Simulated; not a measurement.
# Polarisability and absorbance of two-dimensional SiI2 (model structure), part 2 of 2

A sheet has no bulk dielectric constant, so the results for SiI2 (model structure) are given per area. The cell was made here by substitution or stacking, whether or not such a phase is known.

DFT, PBE, plane-wave PAW, default files, scalar-relativistic, independent-particle optical response without local fields.

So far: The starting structure; Relaxation.

### Step 3. Ground state and bands

The self-consistent density comes first; it also tells whether there is a gap, which decides the occupations and the need for a Drude term.

This step: DFT, PBE, plane-wave PAW, default files, scalar-relativistic, ground state.

The cell differs from the one that the last finished run ended in (c 30.452 → 18.400 Å).

The input, input.yaml:

```yaml
crystal:
  lattice:
    - [4.2097777084, 0.0, 0.0]
    - [-2.1048888542, 3.6457744398, 0.0]
    - [0.0, 0.0, 18.4]
  atoms:
    - { symbol: I, position: [0.0, 0.0, 0.5922687018] }
    - { symbol: I, position: [0.6666666667, 0.3333333333, 0.4077312982] }
    - { symbol: Si, position: [0.3333333333, 0.6666666667, 0.5] }
kpoints:
  mp_grid: { grid: [7, 7, 1] }
  band_path:
    path:
      - [0.0, 0.0, 0.0]
      - [0.5, 0.0, 0.0]
      - [0.33333333, 0.33333333, 0.0]
      - [0.0, 0.0, 0.0]
    npoints: 20
scf:
  occupations: { method: fermi_dirac, width: 0.05 }
  n_extra_bands: 7
hamiltonian:
  xc: pbe
  pseudopotentials: { kind: paw }
output:
  forces: true
  stress: true
  populations: true
  write_bands: true
  write_density: true
  write_potential: true
  elf: true
  volumetric_format: npy
```

Started as:

```
$ dft run input.yaml --threads 4 --pin off --max-ram 8192MiB --backend cpu --events-out ev --progress --plain --runs-dir out
```

Numbers of over 12 decimals in the logs are rounded to 6 here.

What it wrote:

```text
[...]
Crystal: 3 atoms, lattice volume = 282.401 Å³
Basis set: ecut = 420 eV, 5479 PW (Γ), exchange–correlation on 60×60×250 points (8 copies of the dense FFT grid, shifted against one another)
Bands: 26, of which v1, the nominal top of the filled ones, is band 19 counted from 1 (18 counted from 0)
Symmetry: 12 space group operations
[...]
k-points: 8 of 49
[...]
SCF iter   1: F=—  HF=-15661.828122 eV  |F-HF|=—  |Δ(HF+E_count)|=         —  Δρ=9.80e-4  dr2=5.88e-3  ethr=1.77e-3  ⟨swp⟩=10.8  Hψ=1282  notcnv=0
[...]
SCF iter   7: F=-15661.829575 eV  HF=-15661.829575 eV  |F-HF|=1.67e-8  |Δ(HF+E_count)|=   1.38e-7  Δρ=1.35e-6  dr2=6.72e-9  ethr=2.63e-10  ⟨swp⟩=17.4  Hψ=1697  notcnv=0
SCF 1 converged in 7 iterations: F = -15661.829575 eV  dr2 = 6.72e-9
[...]
NSCF: frozen V_eff on 61 k-points
WARN: The output density's exchange-correlation potential varies sharply where the density is thin. Do not read a vacuum level from v_tot or v_xc, or from such a field of the output density. On a cell that repeats whose density bears no net charge and no dipole along the vacuum's axis use v_es (v_loc + v_h of the components); under efield.dipole_correction with no amplitude use v_es + v_field, which holds any externa [...]
SCF converged after 7 iterations
Free energy (F): -15661.829575 eV
[...]
Internal energy: -15661.829575 eV  (E = F + TS)
E sigma→0 (E₀):  -15661.829575 eV
Entropy (-TS):   -0.000000 eV (-0.000 meV/atom)
Fermi energy:    -0.505099 eV
[...]
--- Forces (eV/Å), atoms counted from 1 ---
  atom   1  I      0.00000000     0.00000000     0.00138387
  atom   2  I      0.00000000    -0.00000000    -0.00138387
  atom   3  Si    -0.00000000    -0.00000000     0.00000000
  max |Σ_I F_I| component: 2.31e-18 eV/Å
--- Stress (GPa, compression-positive) ---
        0.002312      -0.000000       0.000000
       -0.000000       0.002312      -0.000000
        0.000000      -0.000000       0.002638
  P = ⅓ Tr σ = 0.0024 GPa (0.024 kbar)
--- Band table (eV; the first three rows and the last of 8) ---
  k-point 0: bands = [... 15 lower, -2.8871, -2.7164, -2.7164, -1.9584, 0.2850, 0.9002, 0.9002, 3.4196, ... 3 higher]
  k-point 1: bands = [... 15 lower, -3.3163, -3.2031, -2.5974, -1.4268, 0.6765, 1.1519, 1.2531, 3.7107, ... 3 higher]
  k-point 2: bands = [... 15 lower, -3.8242, -3.1318, -2.7123, -1.7943, 1.0518, 1.5937, 1.9978, 3.6021, ... 3 higher]
  k-point 7: bands = [... 15 lower, -4.6254, -3.3629, -3.0571, -1.6345, 1.6080, 2.1236, 2.2248, 4.8465, ... 3 higher]
--- Löwdin populations: 3 sites ---
  site symbol       q [e]
     0      I     16.9939
     1      I     16.9939
     2     Si      3.8875
  spilling = 0.003279 (of n_electrons = 38.000000)
```

Wall time 2.5 s (4 threads of Intel Xeon 6975P-C (Granite Rapids), shared host); peak memory 0.67 GiB.

This step gave:

- free energy: -15661.8296 eV
- Fermi energy: -0.5051 eV
- gap by band count: 1.699 eV
- electrons: 38
- symmetry operations: 12
- gap on the path: 1.662 eV
- least direct gap on the path: 2.108 eV

There is a gap, 1.66 eV on the path, so no carriers' term is needed.

The electronic bands at the labelled points (eV, zero at the Fermi level; v1 is the highest filled band, c1 the lowest empty one):

| point | v4 | v3 | v2 | v1 | c1 | c2 | c3 | c4 |
| --- | --- | --- | --- | --- | --- | --- | --- | --- |
| Γ | -2.38 | -2.21 | -2.21 | -1.45 | 0.79 | 1.41 | 1.41 | 3.92 |
| halfway | -3.21 | -2.65 | -2.17 | -1.13 | 1.46 | 2.00 | 2.41 | 4.19 |
| M | -3.65 | -2.64 | -2.37 | -1.91 | 1.64 | 2.35 | 2.65 | 3.63 |
| halfway | -3.90 | -2.71 | -2.61 | -1.35 | 2.15 | 2.33 | 2.65 | 4.24 |
| K | -4.37 | -2.70 | -2.70 | -1.14 | 2.40 | 2.40 | 2.81 | 5.70 |
| halfway | -3.11 | -2.74 | -2.40 | -0.95 | 1.65 | 2.25 | 2.34 | 4.42 |
| Γ | -2.38 | -2.21 | -2.21 | -1.45 | 0.79 | 1.41 | 1.41 | 3.92 |

Electrostatic potential energy in the ca plane at fractional y = 0.000, with atoms of I within 0.2 Å of it. With pseudopotentials it is smooth inside the atoms' cores, unlike the true potential.

Ten even steps from '0' (-12 eV) to '9' (4 eV), each cell a mean:
```
99999999999999999999998405820699999999999999
99999999999999999999988610003899999999999999
99999999999999999888888763347999999999999999
99999999999999998667777788889999999999999999
99999999999999987556666788999999999999999999
99999999999999997656766788999999999999999999
99999999999999998777877776678999999999999999
99999999999999999888888741026899999999999999
99999999999999999999998501301799999999999999
99999999999999999999998307930699999999999999
```
Atoms in or near the plane, at fractional coordinates: I at (0.59, 0.00).

Valence density in the ca plane at fractional y = 0.000, with atoms of I within 0.2 Å of it. It is the smooth field of the valence electrons, not physical close to the nuclei.

Values in units of 1e0 e/Å³, 6 rows by 16 columns, each cell a mean:
```
0.0 0.0 0.0 0.0 0.0 0.0 0.0 0.0 0.4 6.1 0.7 0.0 0.0 0.0 0.0 0.0
0.0 0.0 0.0 0.0 0.0 0.0 0.1 0.1 0.2 0.5 0.1 0.0 0.0 0.0 0.0 0.0
0.0 0.0 0.0 0.0 0.0 0.1 0.3 0.2 0.1 0.1 0.0 0.0 0.0 0.0 0.0 0.0
0.0 0.0 0.0 0.0 0.0 0.1 0.2 0.2 0.1 0.1 0.0 0.0 0.0 0.0 0.0 0.0
0.0 0.0 0.0 0.0 0.0 0.0 0.1 0.1 0.2 0.9 0.2 0.0 0.0 0.0 0.0 0.0
0.0 0.0 0.0 0.0 0.0 0.0 0.0 0.0 0.5 9.3 0.9 0.0 0.0 0.0 0.0 0.0
```
Atoms in or near the plane, at fractional coordinates: I at (0.59, 0.00).

### Step 4. Spectrum

The spectrum is a sum over vertical transitions between filled and empty bands at the fixed density, so many empty bands are needed.

This step: DFT, PBE, plane-wave PAW, default files, scalar-relativistic, independent-particle optical response without local fields.

input.yaml, the sections that differ from step 3:

```yaml
kpoints:
  mp_grid: { grid: [7, 7, 1] }
scf:
  occupations: { method: fixed }
output:
  optics:
    e_range: [0, 10]
    de: 0.05
    sigma: 0.15
    nscf_kmesh: { grid: [15, 15, 1] }
    bands: { spectra_wanted_up_to: 10 }
# crystal, hamiltonian: as in step 3
```

What it wrote:

```text
[...]
Crystal: 3 atoms, lattice volume = 282.401 Å³
Basis set: ecut = 420 eV, 5479 PW (Γ)
Bands: 23, of which v1, the nominal top of the filled ones, is band 19 counted from 1 (18 counted from 0)
Symmetry: 12 space group operations
[...]
k-points: 8 of 49
[...]
SCF iter   1: F=—  HF=-15661.828549 eV  |F-HF|=—  |Δ(HF+E_count)|=         —  Δρ=9.39e-4  dr2=4.74e-3  ethr=1.77e-3  ⟨swp⟩=5.0  Hψ=817  notcnv=0  defer=8
[...]
SCF iter   9: F=-15661.829583 eV  HF=-15661.829583 eV  |F-HF|=0.00e0  |Δ(HF+E_count)|=  4.53e-10  Δρ=4.42e-8  dr2=5.24e-12  ethr=1.00e-12  ⟨swp⟩=8.1  Hψ=1034  notcnv=0
SCF 1 converged in 9 iterations: F = -15661.829583 eV  dr2 = 5.24e-12
[...]
output.optics: what the bands over the 50 summed would add to eps1, eps2 and the energy-loss function is held between a lower and an upper bound (10 Lanczos steps). eps1, eps2 and their loss function (loss_summed_bands) are given on every row as the summed bands alone make them. Along an axis, on a row where the two bounds hold the loss function to about 1 % of the greater of itself and 0.5 % of |1/eps|, its cell (loss_completed) is given, with the completed eps1 and eps2 that it is formed of (a cell that is left empty reads nan in the table and null in the record). The two bounds hold it so along every axis on all 201 rows up to 10.000 eV. [rest of the remark cut]
SCF converged after 9 iterations
Free energy (F): -15661.829583 eV
[...]
Internal energy: -15661.829583 eV  (E = F + TS)
E sigma→0 (E₀):  -15661.829583 eV
Fermi energy:    -1.413830 eV
[...]
--- Band table (eV; the first three rows and the last of 8) ---
  k-point 0: bands = [... 15 lower, -2.8871, -2.7164, -2.7164, -1.9585, 0.2850, 0.9002, 0.9002, 3.4195]
  k-point 1: bands = [... 15 lower, -3.3164, -3.2031, -2.5975, -1.4268, 0.6764, 1.1518, 1.2531, 3.7107]
  k-point 2: bands = [... 15 lower, -3.8243, -3.1319, -2.7124, -1.7944, 1.0518, 1.5936, 1.9978, 3.6023]
  k-point 7: bands = [... 15 lower, -4.6255, -3.3629, -3.0571, -1.6346, 1.6079, 2.1235, 2.2248, 4.8465]
```

It took 14 s on 4 threads; peak memory 1.3 GiB; 52 s of CPU time.

Read-outs, printed or worked out from the files:

| Property | Result |
| --- | --- |
| static polarisability along x | 5.022 Å |
| onset (0.5 % absorbance, or the direct gap if higher) | 2.104 eV |
| strongest absorbance peak | 4.024 eV |
| peak absorbance | 19.24 % |
| least direct gap on the mesh | 2.104 eV |
| bands summed | 50 |
| spectra valid up to | 14.08 eV |
| program's estimate of the k-sum error in Im epsilon | 0.06 % |
| electrons in the f-sum | 17.59 |

The absorbance of the free sheet, E ∥ x or y has structure finer than the step of the table below, so its rows give means over 0.25 eV, whole bins alone (the curve runs from 0 to 10 eV). Peaks (eV: height): 4.000: 19.2, 5.200: 14.8, 7.450: 13.9.

Table of absorbance of the free sheet, E ∥ x or y by photon energy; means over each step:

| photon energy (eV) | absorbance of the free sheet, E ∥ x or y (%) |
| --- | --- |
| 1.50 | 0 |
| 1.75 | 0.0186 |
| 2.00 | 1.26 |
| 2.25 | 5.09 |
| 2.50 | 10.2 |
| 2.75 | 12.0 |
| 3.00 | 12.5 |
| 3.25 | 16.3 |
| 3.50 | 16.4 |
| 3.75 | 16.3 |
| 4.00 | 18.5 |
| 4.25 | 15.0 |
| 4.50 | 13.5 |
| 4.75 | 12.7 |
| 5.00 | 12.0 |
| 5.25 | 13.9 |
| 5.50 | 9.26 |
| 5.75 | 3.87 |
| 6.00 | 3.03 |
| 6.25 | 3.34 |
| 6.50 | 3.30 |
| 6.75 | 3.76 |
| 7.00 | 4.89 |
| 7.25 | 9.00 |
| 7.50 | 13.2 |
| 7.75 | 11.2 |
| 8.00 | 11.4 |
| 8.25 | 10.2 |
| 8.50 | 7.94 |
| 8.75 | 6.95 |
| 9.00 | 6.78 |
| 9.25 | 6.87 |
| 9.50 | 7.15 |
| 9.75 | 7.37 |

The Im polarisability per area, E ∥ x or y by photon energy; read off at these points:

| photon energy (eV) | Im polarisability per area, E ∥ x or y (Å) |
| --- | --- |
| 1.50 | 0 |
| 2.00 | 0.774 |
| 2.50 | 7.47 |
| 2.65 | 8.44 |
| 3.00 | 7.42 |
| 3.30 | 10.1 |
| 3.50 | 8.77 |
| 4.00 | 9.44 |
| 4.50 | 5.50 |
| 5.00 | 4.07 |
| 5.20 | 5.30 |
| 5.50 | 3.01 |
| 6.00 | 0.824 |
| 6.50 | 0.814 |
| 7.00 | 1.12 |
| 7.50 | 3.36 |
| 8.00 | 2.58 |
| 8.50 | 1.58 |
| 9.00 | 1.28 |
| 9.50 | 1.28 |
| 10.00 | 1.38 |

Table of Re polarisability per area, E ∥ x or y by photon energy:

photon energy (eV), Re polarisability per area, E ∥ x or y (Å) and a bar from the least value:
```
     0.00        5.0 ###################
     0.25        5.0 ###################
     0.50        5.1 ###################
     0.75        5.3 ####################
     1.00        5.5 ####################
     1.25        5.9 #####################
     1.50        6.4 ######################
     1.75        7.3 ########################
     2.00        9.5 #############################
     2.25       10.0 ##############################
     2.50        9.5 #############################
     2.75        5.7 #####################
     3.00        5.8 #####################
     3.25        4.7 ##################
     3.50        1.5 ############
     3.75        1.1 ###########
     4.00       -0.3 ########
     4.25       -2.8 ##
     4.50       -1.8 #####
     4.75       -2.3 ###
     5.00       -1.7 #####
     5.25       -3.0 ##
     5.50       -3.9 
     5.75       -3.0 ##
     6.00       -1.7 #####
     6.25       -1.1 ######
     6.50       -0.7 #######
     6.75       -0.2 ########
     7.00        0.4 #########
     7.25        1.1 ###########
     7.50       -0.3 ########
     7.75       -0.8 #######
     8.00       -1.0 ######
     8.25       -1.6 #####
     8.50       -1.5 #####
     8.75       -1.3 ######
     9.00       -1.1 ######
     9.25       -0.9 ######
     9.50       -0.9 #######
     9.75       -0.9 #######
    10.00       -0.9 ######
```

### Step 5. Static response with local fields

Perturbation theory gives the static response with local fields and the functional's kernel, and it needs no empty bands.

This step: DFT, PBE, plane-wave PAW, default files, scalar-relativistic, static field response by perturbation theory with local fields.

input.yaml, the sections that differ from step 4:

```yaml
crystal:
  lattice:
    - [4.2097777084, 0.0, 0.0]
    - [-2.1048888542, 3.6457744398, 0.0]
    - [0.0, 0.0, 18.4]
  atoms:
    - { symbol: I, position: [0.0, 0.0, 0.5922687018] }
    - { symbol: I, position: [0.6666666667, 0.3333333333, 0.4077312982] }
    - { symbol: Si, position: [0.3333333333, 0.6666666667, 0.5] }
  periodic: [true, true, false]
dielectric: {}
# kpoints, scf, hamiltonian: as in step 4
# output: removed
```

What it wrote:

```text
[...]
Warning: crystal.symmetry: narrowed to the stabiliser of the run's FFT grids — unitary ops 12 → 6. A dielectric: run reduces its k-points by its symmetry operations and, unless it solves one direction alone, fills in the field directions that it does not solve by them, which is exact only for operations that map its FFT grids onto themselves: under any other, a row that it fills in would bear another direction's share of the grids' error, or an atom's Born charges a like atom's. Excluded: 6 operations. The run can therefore solve more perturbations, solve them on more k-points, or both, and cost more. [rest of the remark cut]
[...]
Crystal: 3 atoms, lattice volume = 469.507 Å³
Basis set: ecut = 420 eV, 9097 PW (Γ), exchange–correlation on 60×60×432 points (8 copies of the dense FFT grid, shifted against one another)
Bands: 23, of which v1, the nominal top of the filled ones, is band 19 counted from 1 (18 counted from 0)
Symmetry: 12 space group operations
k-points: 16 of 49 (irreducible under 2 space group operations, time reversal used)
[...]
SCF iter   1: F=—  HF=-15661.831548 eV  |F-HF|=—  |Δ(HF+E_count)|=         —  Δρ=6.75e-4  dr2=3.45e-3  ethr=1.77e-3  ⟨swp⟩=6.3  Hψ=1953  notcnv=0  defer=23
[...]
SCF iter   9: F=-15661.829582 eV  HF=-15661.829582 eV  |F-HF|=2.29e-10  |Δ(HF+E_count)|=   9.46e-9  Δρ=4.41e-8  dr2=9.22e-12  ethr=1.00e-12  ⟨swp⟩=18.4  Hψ=2195  notcnv=0
SCF 1 converged in 9 iterations: F = -15661.829582 eV  dr2 = 9.22e-12
[...]
DFPT response loops at Γ: preconditioner auto → none (the input reference at scf.mixing.eps_inf says where Resta's filter doesn't serve); β = 0.50; Broyden in place of MSR1
── the response to a field inside a basis, on 8×8×1 k-points: an SCF that follows is theirs, and a resumed run solves both again ──
Bands: 20, of which v1, the nominal top of the filled ones, is band 19 counted from 1 (18 counted from 0)
k-points: 20 of 64 (irreducible under 2 space group operations, time reversal used)
[...]
Eigensolver: Dense (20 Hₖ)
SCF iter   1: F=—  HF=-15661.824374 eV  |F-HF|=—  |Δ(HF+E_count)|=         —  Δρ=3.26e-5  dr2=4.21e-6  ethr=1.00e-1
[...]
SCF iter   4: F=-15661.824376 eV  HF=-15661.824376 eV  |F-HF|=4.93e-9  |Δ(HF+E_count)|=   2.01e-7  Δρ=9.97e-7  dr2=4.71e-9  ethr=5.34e-10
SCF 1 converged in 4 iterations: F = -15661.824376 eV  dr2 = 4.71e-9
[...]
SCF converged after 9 iterations
Free energy (F): -15661.829582 eV
[...]
Internal energy: -15661.829582 eV  (E = F + TS)
E sigma→0 (E₀):  -15661.829582 eV
Fermi energy:    -5.480506 eV
[...]
--- Band table (eV; the first three rows and the last of 16) ---
  k-point 0: bands = [... 15 lower, -6.9538, -6.7831, -6.7831, -6.0252, -3.7817, -3.1665, -3.1665, -0.6110]
  k-point 1: bands = [... 15 lower, -7.3830, -7.2698, -6.6642, -5.4935, -3.3903, -2.9149, -2.8136, -0.3528]
  k-point 2: bands = [... 15 lower, -7.8910, -7.1985, -6.7791, -5.8610, -3.0149, -2.4730, -2.0689, -0.4657]
  k-point 15: bands = [... 15 lower, -8.1473, -7.3781, -6.9898, -5.7808, -2.6635, -2.3430, -1.9166, -0.2791]
--- Dielectric response (ions clamped): 3 representative field directions + reference, inside a basis on a mesh of 64 k-points (Σ response iterations 18) ---
  ε∞ (high-frequency dielectric tensor):
        2.882793     0.000000     0.000000
        0.000000     2.882793    -0.000000
        0.000000    -0.000000     1.183115
  α∞ (the layer's polarisability for a field applied outside it; Å, Gaussian; ε∞ is over the cell's 30.591 Å):
        4.583382     0.000000     0.000000
        0.000000     4.583382    -0.000000
        0.000000    -0.000000     0.445767
  Born effective charges Z* (e; rows j = field, columns β = displacement):
    site 0:
        -2.45952   -0.00000   -0.00000
         0.00000   -2.45952    0.00000
        -0.00000    0.00000   -0.14030
    site 1:
        -2.45952   -0.00000   -0.00000
         0.00000   -2.45952    0.00000
        -0.00000    0.00000   -0.14030
    site 2:
         4.91904    0.00000    0.00000
        -0.00000    4.91904   -0.00000
         0.00000   -0.00000    0.28061
  Z* charge neutrality: 8.327e-3 e pre-enforcement
  solved inside a basis spanned on kpoints, on 8×8×1 k-points, its susceptibility summed on 12×12×1: ε∞ is read to err by 8.2e-3, Z* by 3.4e-2 e (field_mesh: kpoints solves on kpoints); Z* is corrected for what the basis lacks
```

Run time: 35 s. Hardware: 4 threads; peak memory 1.5 GiB.

Read-outs, printed or worked out from the files:

- static polarisability along x: 4.583 Å

Polarisability per area with local fields (Å):

```
4.58 0.00 0.00
0.00 4.58 0.00
0.00 0.00 0.45
```

Diagonal elements. Born, by row:

| atom | Z*xx (e) | Z*yy (e) | Z*zz (e) |
| --- | --- | --- | --- |
| I1 | -2.46 | -2.46 | -0.14 |
| I2 | -2.46 | -2.46 | -0.14 |
| Si3 | 4.919 | 4.919 | 0.281 |

The principal values of the polarisability per area with local fields are 0.45, 4.58 and 4.58 Å.

### Step 6. Results

```
gap on the path                                                   : 1.66 eV
least direct gap on the path                                      : 2.11 eV
static polarisability along x                                     : 5.02 Å
onset (0.5 % absorbance, or the direct gap if higher)             : 2.10 eV
strongest absorbance peak                                         : 4.02 eV
peak absorbance                                                   : 19.2 %
static polarisability along x (static response with local fields) : 4.58 Å
```

**Reading.** At this level (PBE, independent particles) the SiI2 sheet has a static in-plane polarisability of 5.02 Å (4.58 Å with local fields) and absorbs 5.0 % of green light at normal incidence. The gap is indirect (1.66 eV), so absorption without phonons can begin only at the direct gap of 2.11 eV. Lines 0.15 eV wide carry a tail of absorption under the direct gap, past the threshold already at 1.96 eV. In the base run the highest peak of the absorbance is 19.2 % of normally incident light, at 4.02 eV (E ∥ x, up to 10 eV). With local fields and the functional's kernel the static response is 4.58 against 5.02 for independent particles (-9 %). In the base spectrum excitons and phonon-assisted transitions are missing, and so are local fields; PBE gaps are as a rule too small, which pulls the onset down and the polarisability up. In the base run ε includes the program's bounded estimate of what the bands above those summed add. Spin-orbit coupling is left out although heavy atoms are present. In the base run the cell is 18.4 Å high, and the in-plane polarisability is (ε − 1) times that height over 4π; a run in another cell uses its own height.

[Logs are printed without paths, hosts, clocks, repeated set-up lines and the standing remarks that a program may print on its own settings, such as how far it seeks lower states.]

[Hosts, paths, dates, database ids (printed as entryN), source tags and the programs' standing remarks are cut or masked in the printed files.]
